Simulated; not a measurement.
**V_O-Zn_Al in Al2O3 (R-3c), charge −1**

One charge state (−1) of a complex in Al2O3 (R-3c), run in a cell of 80 host atoms with 1 site emptied and Zn put on another atom's site.

Program: an electronic-structure code. Level of theory: plane-wave PAW DFT, PBEsol; relaxation and single points of a defect supercell at fixed charge in a uniform background. Results are calculated unless marked as measured.

## (1) The structure

The cell holds 79 atoms: 31 Al, 1 Zn and 47 O. Cell: a = 10.278 Å, b = 10.278 Å, c = 10.278 Å, α = 55.3°, β = 55.3°, γ = 55.3°. It derives from Al2O3 (space group R-3c). Nearest the centre at fractional (0.526, 0.352, 0.449): Zn2 at 0.93 Å, O18 at 2.13 Å, O47 at 2.19 Å, Al52 at 2.24 Å, O20 at 2.24 Å, O26 at 2.24 Å, Al41 at 2.47 Å, Al53 at 2.69 Å. The cell carries charge −1.

As a file:

```xyz
79
Lattice="4.7733 2.7559 8.6752 -4.7733 2.7559 8.6752 0.0000 -5.5117 8.6752" Properties=species:S:1:pos:R:3 pbc="T T T"
Al    0.0000    0.0000    8.4317
Zn    0.0000    0.0000   11.0876
Al    0.0000    0.0000    1.9253
Al    0.0000    0.0000    4.5811
O     0.9268   -1.3779    5.4220
O     1.6567    0.1137    7.5908
O    -1.6567   -0.1137    5.4220
O     0.7299    1.4916    5.4220
O    -0.7299   -1.4916    7.5908
O    -0.9268    1.3779    7.5908
Al    0.0000   -2.7559   12.7694
Al    0.0000   -2.7559   15.4252
Al    0.0000   -2.7559    6.2629
Al    0.0000   -2.7559    8.9188
O     0.9268   -4.1338    9.7597
O     1.6567   -2.6422   11.9285
O    -1.6567   -2.8696    9.7597
O     0.7299   -1.2642    9.7597
O    -0.7299   -4.2475   11.9285
O    -0.9268   -1.3779   11.9285
Al   -2.3867    1.3779   12.7694
Al   -2.3867    1.3779   15.4252
Al   -2.3867    1.3779    6.2629
Al   -2.3867    1.3779    8.9188
O    -1.4598    0.0000    9.7597
O    -0.7299    1.4916   11.9285
O    -4.0434    1.2642    9.7597
O    -1.6567    2.8696    9.7597
O    -3.1166   -0.1137   11.9285
O    -3.3135    2.7559   11.9285
Al   -2.3867   -1.3779   17.1070
Al   -2.3867   -1.3779   19.7628
Al   -2.3867   -1.3779   10.6005
Al   -2.3867   -1.3779   13.2564
O    -1.4598   -2.7559   14.0973
O    -0.7299   -1.2642   16.2661
O    -4.0434   -1.4916   14.0973
O    -1.6567    0.1137   14.0973
O    -3.1166   -2.8696   16.2661
O    -3.3135    0.0000   16.2661
Al    2.3867    1.3779   12.7694
Al    2.3867    1.3779   15.4252
Al    2.3867    1.3779    6.2629
Al    2.3867    1.3779    8.9188
O     3.3135    0.0000    9.7597
O     4.0434    1.4916   11.9285
O     0.7299    1.2642    9.7597
O     3.1166    2.8696    9.7597
O     1.4598    2.7559   11.9285
Al    2.3867   -1.3779   17.1070
Al    2.3867   -1.3779   19.7628
Al    2.3867   -1.3779   10.6005
Al    2.3867   -1.3779   13.2564
O     3.3135   -2.7559   14.0973
O     4.0434   -1.2642   16.2661
O     0.7299   -1.4916   14.0973
O     3.1166    0.1137   14.0973
O     1.6567   -2.8696   16.2661
O     1.4598    0.0000   16.2661
Al    0.0000    2.7559   17.1070
Al    0.0000    2.7559   19.7628
Al    0.0000    2.7559   10.6005
Al    0.0000    2.7559   13.2564
O     0.9268    1.3779   14.0973
O     1.6567    2.8696   16.2661
O    -1.6567    2.6422   14.0973
O     0.7299    4.2475   14.0973
O    -0.7299    1.2642   16.2661
O    -0.9268    4.1338   16.2661
Al    0.0000    0.0000   21.4446
Al    0.0000    0.0000   24.1004
Al    0.0000    0.0000   14.9382
Al    0.0000    0.0000   17.5940
O     0.9268   -1.3779   18.4349
O     1.6567    0.1137   20.6037
O    -1.6567   -0.1137   18.4349
O     0.7299    1.4916   18.4349
O    -0.7299   -1.4916   20.6037
O    -0.9268    1.3779   20.6037
```

The host's dielectric constants go in as inputs: (3.29, 3.29, 3.26) for the electrons alone, (9.66, 9.66, 11.75) with the ions, from a response run on this crystal (DFPT, PBEsol) at that run's own cell.

The cell's shortest repeat is 9.5 Å.

## (2) Relaxation, PBEsol

Each atom starts 0.05 Å or so off its site in a random direction. Forces are taken at one point at (¼, ¼, ¼). The cell holds 1 electron more than the neutral one, with a uniform background that keeps it neutral on the whole.

File qm1.relax/input.yaml:

```yaml
crystal:
  lattice:
    - [2.38665266, 1.37793456, 4.33762254]
    - [-2.38665266, 1.37793456, 4.33762254]
    - [0.0, -2.75586912, 4.33762254]
  atoms:
    - { symbol: Al, position: [0.6479532, 0.6479532, 0.6479532] }
    - { symbol: Al, position: [0.8520468, 0.8520468, 0.8520468] }
    - { symbol: Al, position: [0.1479532, 0.1479532, 0.1479532] }
    - { symbol: Al, position: [0.3520468, 0.3520468, 0.3520468] }
    - { symbol: O, position: [0.44416831, 0.05583169, 0.75] }
    - { symbol: O, position: [0.94416831, 0.25, 0.55583169] }
    - { symbol: O, position: [0.05583169, 0.75, 0.44416831] }
    - { symbol: O, position: [0.75, 0.44416831, 0.05583169] }
    - { symbol: O, position: [0.25, 0.55583169, 0.94416831] }
    - { symbol: O, position: [0.55583169, 0.94416831, 0.25] }
  supercell: [2, 2, 2]
  defects: [{ vacancy: 48 }, { substitution: { at: 1, symbol: Zn } }]
total_charge: -1
basis:
  ecutwfc: 420
  xc_grid: 2
hamiltonian:
  xc: pbesol
  pseudopotentials: { kind: paw, paw: { folder: soft_1 }, xc_functional: pbe }
kpoints:
  mp_grid: { grid: [1, 1, 1], shift: [0.25, 0.25, 0.25] }
scf:
  occupations: { method: fixed }
  max_iter: 60
output:
  forces: true
  charged_corrections:
    epsilon: [3.29, 3.29, 3.26]
    static_epsilon: [9.66, 9.66, 11.75]
    defect_position: [0.525512, 0.35197, 0.449054]
relax:
  f_tol: 0.02
  max_steps: 80
  random_displacement: { amplitude: 0.05, seed: 2899 }
checkpoint:
  write: "../qm1.relax.run"
  compress: false
  write_wavefunctions: true
  write_every: 100000
```

Launch:

```console
$ dft run input.yaml --threads 4 --pin off --max-ram 7536MiB --backend cpu --events-out ev --progress --plain --runs-dir out
```

Numbers of over 12 decimals in the logs are rounded to 6 here.

The program printed:

```text
[... repeated set-up lines and file paths are left out, and long positions are rounded to six places ...]
Engine: dft, aarch64-unknown-linux-gnu
Pseudopotentials: kind: paw
Pseudopotential: Al, paw, valence charge 3, recommended cutoff 420 eV (normal), soft_1/Al.paw
Pseudopotential: Zn, paw, valence charge 12, recommended cutoff 420 eV (normal), soft_1/Zn.paw
Pseudopotential: O, paw, valence charge 6, recommended cutoff 420 eV (normal), soft_1/O.paw
Functional definition: PBEsol
  exchange = pbesol_x
  correlation = pbesol_c
Crystal: 79 atoms, lattice volume = 684.717 Å³
Basis set: ecut = 420 eV, 13355 PW (Γ), exchange–correlation on 144×144×144 points (8 copies of the dense FFT grid, shifted against one another)
Bands: 273, of which v1, the nominal top of the filled ones, is band 194 counted from 1 (193 counted from 0)
Symmetry: 1 space group operations
k-points: 1
Non-local potential: Al, projectors of the file, l = 0: 2, l = 1: 2, l = 2: 1
Non-local potential: Zn, projectors of the file, l = 0: 2, l = 1: 2, l = 2: 3, l = 3: 1
Non-local potential: O, projectors of the file, l = 0: 2, l = 1: 2, l = 2: 1
PAW form: soft (Blöchl's): semilocal exchange-correlation on the pseudo side does not see the compensation charge
PAW frozen core: Al, regenerated for the run's functional, and the local potential with it (the file was generated under x = pbe(κ = 0.804, μ = 0.219515), c = pbe(β = 0.066725))
PAW frozen core: Zn, regenerated for the run's functional, and the local potential with it (the file was generated under x = pbe(κ = 0.804, μ = 0.219515), c = pbe(β = 0.066725))
PAW frozen core: O, regenerated for the run's functional, and the local potential with it (the file was generated under x = pbe(κ = 0.804, μ = 0.219515), c = pbe(β = 0.066725))
PAW one-centre angular grid: Al, 110 points (default); XC on 64 Gauss nodes
PAW one-centre angular grid: Zn, 590 points (default); XC on 64 Gauss nodes
PAW one-centre angular grid: O, 110 points (default); XC on 64 Gauss nodes
Initial density: superposition of atomic densities (chi_scale 0.1, normalization cell, long waves kept (reshape's long-wave potential 0.56 eV rms))
Initial wavefunctions: pseudopotential atomic-orbital guess
Functional: x = pbesol(κ = 0.804, μ = 0.123457), c = pbesol(β = 0.046)
SCF iter   1: F=—  HF=-46031.534869 eV  |F-HF|=—  |Δ(HF+E_count)|=         —  Δρ=1.15e-1  dr2=9.06e1  ethr=3.10e-3  ⟨swp⟩=5.0  Hψ=841  notcnv=0  defer=77
preconditioner: auto → Resta (q_TF=auto, 2.482 Å⁻¹)  ε∞=3.4  [insulator: Δε(μ)=4.005 eV  Ē_g=18.209 eV  n_scr=174 (ndim 8)  ℏωp=28.0 eV  f_vac=0.000  ε∞_Penn≈3.4]
SCF iter   2: F=—  HF=-46007.387456 eV  |F-HF|=—  |Δ(HF+E_count)|=    2.41e1  Δρ=4.02e-2  dr2=7.78e0  ethr=3.10e-3  ⟨swp⟩=4.0  Hψ=485  notcnv=0  defer=76
SCF iter   3: F=—  HF=-46005.357871 eV  |F-HF|=—  |Δ(HF+E_count)|=    2.03e0  Δρ=1.98e-2  dr2=1.92e0  ethr=2.01e-3  ⟨swp⟩=2.0  Hψ=397  notcnv=0  defer=76
SCF iter   4: F=—  HF=-46005.116147 eV  |F-HF|=—  |Δ(HF+E_count)|=   2.42e-1  Δρ=9.34e-3  dr2=3.17e-1  ethr=4.96e-4  ⟨swp⟩=3.0  Hψ=320  notcnv=0  defer=77
SCF iter   5: F=—  HF=-46005.018637 eV  |F-HF|=—  |Δ(HF+E_count)|=   9.75e-2  Δρ=1.71e-3  dr2=1.42e-2  ethr=8.18e-5  ⟨swp⟩=2.0  Hψ=402  notcnv=0  defer=77
SCF iter   6: F=—  HF=-46005.018730 eV  |F-HF|=—  |Δ(HF+E_count)|=   9.27e-5  Δρ=4.63e-4  dr2=1.10e-3  ethr=3.66e-6  ⟨swp⟩=2.0  Hψ=346  notcnv=0  defer=77
SCF iter   7: F=—  HF=-46005.019392 eV  |F-HF|=—  |Δ(HF+E_count)|=   6.62e-4  Δρ=2.79e-4  dr2=3.48e-4  ethr=2.84e-7  ⟨swp⟩=3.0  Hψ=564  notcnv=0  defer=77
SCF iter   8: F=—  HF=-46005.019411 eV  |F-HF|=—  |Δ(HF+E_count)|=   1.92e-5  Δρ=8.37e-5  dr2=3.47e-5  ethr=8.96e-8  ⟨swp⟩=2.0  Hψ=422  notcnv=0  defer=77
SCF iter   9: F=-46005.019417 eV  HF=-46005.019418 eV  |F-HF|=1.74e-6  |Δ(HF+E_count)|=   7.62e-6  Δρ=2.72e-5  dr2=3.76e-6  ethr=2.58e-9  ⟨swp⟩=5.0  Hψ=817  notcnv=0
SCF 1 converged in 9 iterations: F = -46005.019417 eV  dr2 = 3.76e-6
  greatest PAW one-centre occupation: 0.996 electrons in one spin orbital (limit 2), on the Zn atom at site 1 (counted from 0), in its partial waves of l = 2
relax step   1: F+E_penalty+E_count = -46005.01941668 eV  Δ(F+E_penalty+E_count) = +0.000e0 eV  max|allowed force component| = 3.028e0 eV/Å  Δτ_max = 0.0000 Å  (9 SCF iters, dr2 threshold 1.00e-5 eV, accepted)
[... the SCF cycles and remarks between the steps are left out from here to the last step ...]
relax step   2: F+E_penalty+E_count = -46007.26154131 eV  Δ(F+E_penalty+E_count) = -2.242e0 eV  max|allowed force component| = 1.778e0 eV/Å  Δτ_max = 0.0944 Å  (6 SCF iters, dr2 threshold 1.00e-4 eV, accepted)
relax step   3: F+E_penalty+E_count = -46008.56881785 eV  Δ(F+E_penalty+E_count) = -1.307e0 eV  max|allowed force component| = 1.314e0 eV/Å  Δτ_max = 0.1512 Å  (6 SCF iters, dr2 threshold 1.00e-4 eV, accepted)
relax step   4: F+E_penalty+E_count = -46008.95045400 eV  Δ(F+E_penalty+E_count) = -3.816e-1 eV  max|allowed force component| = 9.728e-1 eV/Å  Δτ_max = 0.2000 Å  (6 SCF iters, dr2 threshold 1.00e-4 eV, accepted)
relax step   5: F+E_penalty+E_count = -46009.25475820 eV  Δ(F+E_penalty+E_count) = -3.043e-1 eV  max|allowed force component| = 5.058e-1 eV/Å  Δτ_max = 0.2000 Å  (6 SCF iters, dr2 threshold 1.00e-4 eV, accepted)
relax step   6: F+E_penalty+E_count = -46009.32514330 eV  Δ(F+E_penalty+E_count) = -7.039e-2 eV  max|allowed force component| = 1.902e-1 eV/Å  Δτ_max = 0.2000 Å  (6 SCF iters, dr2 threshold 6.92e-5 eV, accepted)
relax step   7: F+E_penalty+E_count = -46009.33043753 eV  Δ(F+E_penalty+E_count) = -5.294e-3 eV  max|allowed force component| = 1.700e-1 eV/Å  Δτ_max = 0.0494 Å  (6 SCF iters, dr2 threshold 5.12e-6 eV, accepted)
relax step   8: F+E_penalty+E_count = -46009.33827200 eV  Δ(F+E_penalty+E_count) = -7.834e-3 eV  max|allowed force component| = 2.772e-2 eV/Å  Δτ_max = 0.0182 Å  (6 SCF iters, dr2 threshold 4.09e-6 eV, accepted)
relax step   9: F+E_penalty+E_count = -46009.33842374 eV  Δ(F+E_penalty+E_count) = -1.517e-4 eV  max|allowed force component| = 2.793e-2 eV/Å  Δτ_max = 0.0093 Å  (6 SCF iters, accepted)
SCF iter   1: F=—  HF=-46009.338320 eV  |F-HF|=—  |Δ(HF+E_count)|=         —  Δρ=3.32e-4  dr2=4.93e-4  ethr=1.18e-6  ⟨swp⟩=5.0  Hψ=539  notcnv=0  defer=77
SCF iter   2: F=—  HF=-46009.338157 eV  |F-HF|=—  |Δ(HF+E_count)|=   1.63e-4  Δρ=1.67e-4  dr2=1.10e-4  ethr=1.27e-7  ⟨swp⟩=2.0  Hψ=391  notcnv=0  defer=77
SCF iter   3: F=—  HF=-46009.338110 eV  |F-HF|=—  |Δ(HF+E_count)|=   4.70e-5  Δρ=6.82e-5  dr2=1.67e-5  ethr=2.83e-8  ⟨swp⟩=3.0  Hψ=338  notcnv=0  defer=76
SCF iter   4: F=—  HF=-46009.338578 eV  |F-HF|=—  |Δ(HF+E_count)|=   4.68e-4  Δρ=1.54e-5  dr2=1.10e-6  ethr=4.30e-9  ⟨swp⟩=2.0  Hψ=348  notcnv=0  defer=74
SCF iter   5: F=—  HF=-46009.338578 eV  |F-HF|=—  |Δ(HF+E_count)|=   6.72e-8  Δρ=7.38e-6  dr2=2.82e-7  ethr=2.84e-10  ⟨swp⟩=2.0  Hψ=349  notcnv=0  defer=74
SCF iter   6: F=-46009.338578 eV  HF=-46009.338578 eV  |F-HF|=4.22e-9  |Δ(HF+E_count)|=   6.73e-8  Δρ=1.20e-6  dr2=1.24e-8  ethr=2.58e-11  ⟨swp⟩=4.0  Hψ=779  notcnv=0
SCF 10 converged in 6 iterations: F = -46009.338578 eV  dr2 = 1.24e-8
relax step  10: F+E_penalty+E_count = -46009.33857835 eV  Δ(F+E_penalty+E_count) = -1.546e-4 eV  max|allowed force component| = 9.706e-3 eV/Å  Δτ_max = 0.0063 Å  (6 SCF iters, accepted)
NSCF: frozen V_eff on 1 k-points
the band table was solved once a step of the walk had ended and its energy, with any forces and stress, was formed, with the checks that follow a solve (1390 applications of the Hamiltonian). They found nothing against the state; [...]
SCF converged after 6 iterations
Free energy (F): -46009.338578 eV
Harris-Foulkes:  -46009.338578 eV  (|F-HF|=4.22e-9)
Internal energy: -46009.338578 eV  (E = F + TS)
E sigma→0 (E₀):  -46009.338578 eV
Fermi energy:    9.378349 eV
--- Per-component energies (eV) ---
  E_band       = 484.122108
  E_kinetic    = 9054.391735
  E_local      = -17445.138813  (includes V_loc(G=0)·N_el)
  E_nonlocal   = 3591.540720
  E_hartree    = 6618.347525
  E_xc         = -4655.692670
  E_vxc        = -5353.333321  (∫ρ·V_xc dr)
  E_paw        = -23426.646315  (= ΣΔE_a)
  E_vpaw       = -2600.072211  (= ΣTr[D̂ρ^β])
  E_aug_tail   = 0.037010  (compensation charges beyond the density's cutoff)
  E_ewald      = -19749.226969
  E_core_change = 3.049199  (= ΣΔE_core)
  E_smearing   = -0.000000  (= −TS)
  E_closure    = -0.000000  (closes the sum)
  E_deformation_potential = -18.393822  (in the stress; not in F)
  Σ components = -46009.338578   (vs F -46009.338578, Δ=0.00e0)
--- Forces (eV/Å), atoms counted from 1 ---
  atom   1  Al    -0.00149005    -0.00109370    -0.00970598
  atom   2  Zn     0.00413210    -0.00196317    -0.00002564
  [... 13 atoms left out ...]
  atom  16  O      0.00105903    -0.00177245     0.00026336
  [... 1 atom left out ...]
  atom  18  O     -0.00078564     0.00576262     0.00132356
  [... 1 atom left out ...]
  atom  20  O      0.00023615     0.00407991    -0.00292092
  [... 4 atoms left out ...]
  atom  25  O      0.00108624     0.00049087     0.00440983
  atom  26  O     -0.00608033    -0.00110565    -0.00362234
  [... 14 atoms left out ...]
  atom  41  Al     0.00520052     0.00099664     0.00064363
  [... 5 atoms left out ...]
  atom  47  O     -0.00059006    -0.00617924     0.00485136
  [... 4 atoms left out ...]
  atom  52  Al     0.00443203    -0.00319522    -0.00009928
  atom  53  Al     0.00430482    -0.00323422     0.00139909
  [... 26 atoms left out ...]
  max |Σ_I F_I| component: 5.19e-5 eV/Å
--- Charged-cell corrections in eV (Makov–Payne, q = -1.000 e, ε = [9.660, 9.660, 11.750]) ---
  F (periodic)     = -46009.338578  (uncorrected; the corrections below are reported, never added to it)
  E_corr1          = +0.228800  (monopole, q²α_M/2ε̄L, of the cell on which ε is isotropic)
  F Makov-Payne    = -46009.109779  (F + E_corr1; no measured alignment; for a localised charge, not one spread in a band: unchecked)
  no potential alignment in this run, which stands beside a crystal: run the host's input off dft write-host-input, and read the two finished runs by dft place-levels (neither reads a slab, a wire or a sheet, whose cell leaves a vacuum)
--- Band table (eV) ---
  k-point 0: bands = ["-11.6034", "-11.0877", "-10.6963", "-10.6600", [... 265 left out ...] "20.3197", "20.4221", "20.4915", "20.5289"]
--- Relaxed structure (10 steps of the walk, 10 accepted, 0 SCFs on fresh bases) ---
  F+E_penalty+E_count = -46009.33857835 eV   max|allowed force component| = 9.706e-3 eV/Å
  atoms:
    - { symbol: Al, position: [0.328344, 0.331433, 0.329127] }
    - { symbol: Zn, position: [0.496285, 0.396480, 0.445428] }
    [... 13 atoms left out ...]
    - { symbol: O, position: [0.471538, 0.125995, 0.776734] }
    [... 1 atom left out ...]
    - { symbol: O, position: [0.373683, 0.210262, 0.531677] }
    [... 1 atom left out ...]
    - { symbol: O, position: [0.273057, 0.473412, 0.631622] }
    [... 4 atoms left out ...]
    - { symbol: O, position: [0.210313, 0.531731, 0.370966] }
    - { symbol: O, position: [0.476803, 0.633227, 0.268969] }
    [... 14 atoms left out ...]
    - { symbol: Al, position: [0.822754, 0.325274, 0.323991] }
    [... 5 atoms left out ...]
    - { symbol: O, position: [0.532133, 0.372801, 0.213408] }
    [... 4 atoms left out ...]
    - { symbol: Al, position: [0.567550, 0.072025, 0.575161] }
    - { symbol: Al, position: [0.675307, 0.175449, 0.676920] }
    [... 26 atoms left out ...]
```

Wall time 93 s (4 threads of Arm Neoverse V1, shared host); peak memory 1.4 GiB.

Relaxation path:

```
step  energy less that of the first step (eV)  largest force component (eV/Å)
   1                                   0.0000                          3.0284
   2                                  -2.2421                          1.7776
   3                                  -3.5494                          1.3140
   4                                  -3.9310                          0.9728
   5                                  -4.2353                          0.5058
   6                                  -4.3057                          0.1902
   7                                  -4.3110                          0.1700
   8                                  -4.3189                          0.0277
   9                                  -4.3190                          0.0279
  10                                  -4.3192                          0.0097
```

The atoms that moved most (Å, from the sites as typed, ahead of the random displacement, the mean shift of all atoms taken out):

```
atom      dx      dy      dz  length
 Zn2   0.477   0.002   0.522   0.707
 Al1  -0.014   0.001   0.148   0.148
 O25  -0.074  -0.003  -0.104   0.127
 O18   0.051  -0.060  -0.081   0.113
Al33   0.089   0.063  -0.006   0.109
 O26  -0.016   0.082   0.035   0.090
 O47   0.031   0.050  -0.058   0.082
Al52  -0.021  -0.033  -0.062   0.073
```

The largest force component ends at 0.0097 eV/Å, within the tolerance of 0.02 eV/Å. The energy fell by 4.32 eV, counted from the randomly displaced start.

The atoms nearest to the centre after the run:

```
atom  distance (Å)
 Zn2         0.371
 O18         2.225
Al52         2.264
 O47         2.271
 O20         2.292
 O26         2.314
Al41         2.458
Al53         2.691
 O16         2.737
```

(Part 1 of 2 ends here.)

[Logs are printed without paths, hosts, clocks, repeated set-up lines and the standing remarks that a program may print on its own settings, such as how far it seeks lower states.]

[Hosts, paths, dates, database ids (printed as entryN), source tags and the programs' standing remarks are cut or masked in the printed files.]

[A defect's name tells the site on which it was built; relaxed atoms can leave that site.]

[For some hosts the program warned that the k-mesh of the response run may be too coarse for force constants and the static dielectric constant; such warnings are not shown here.]
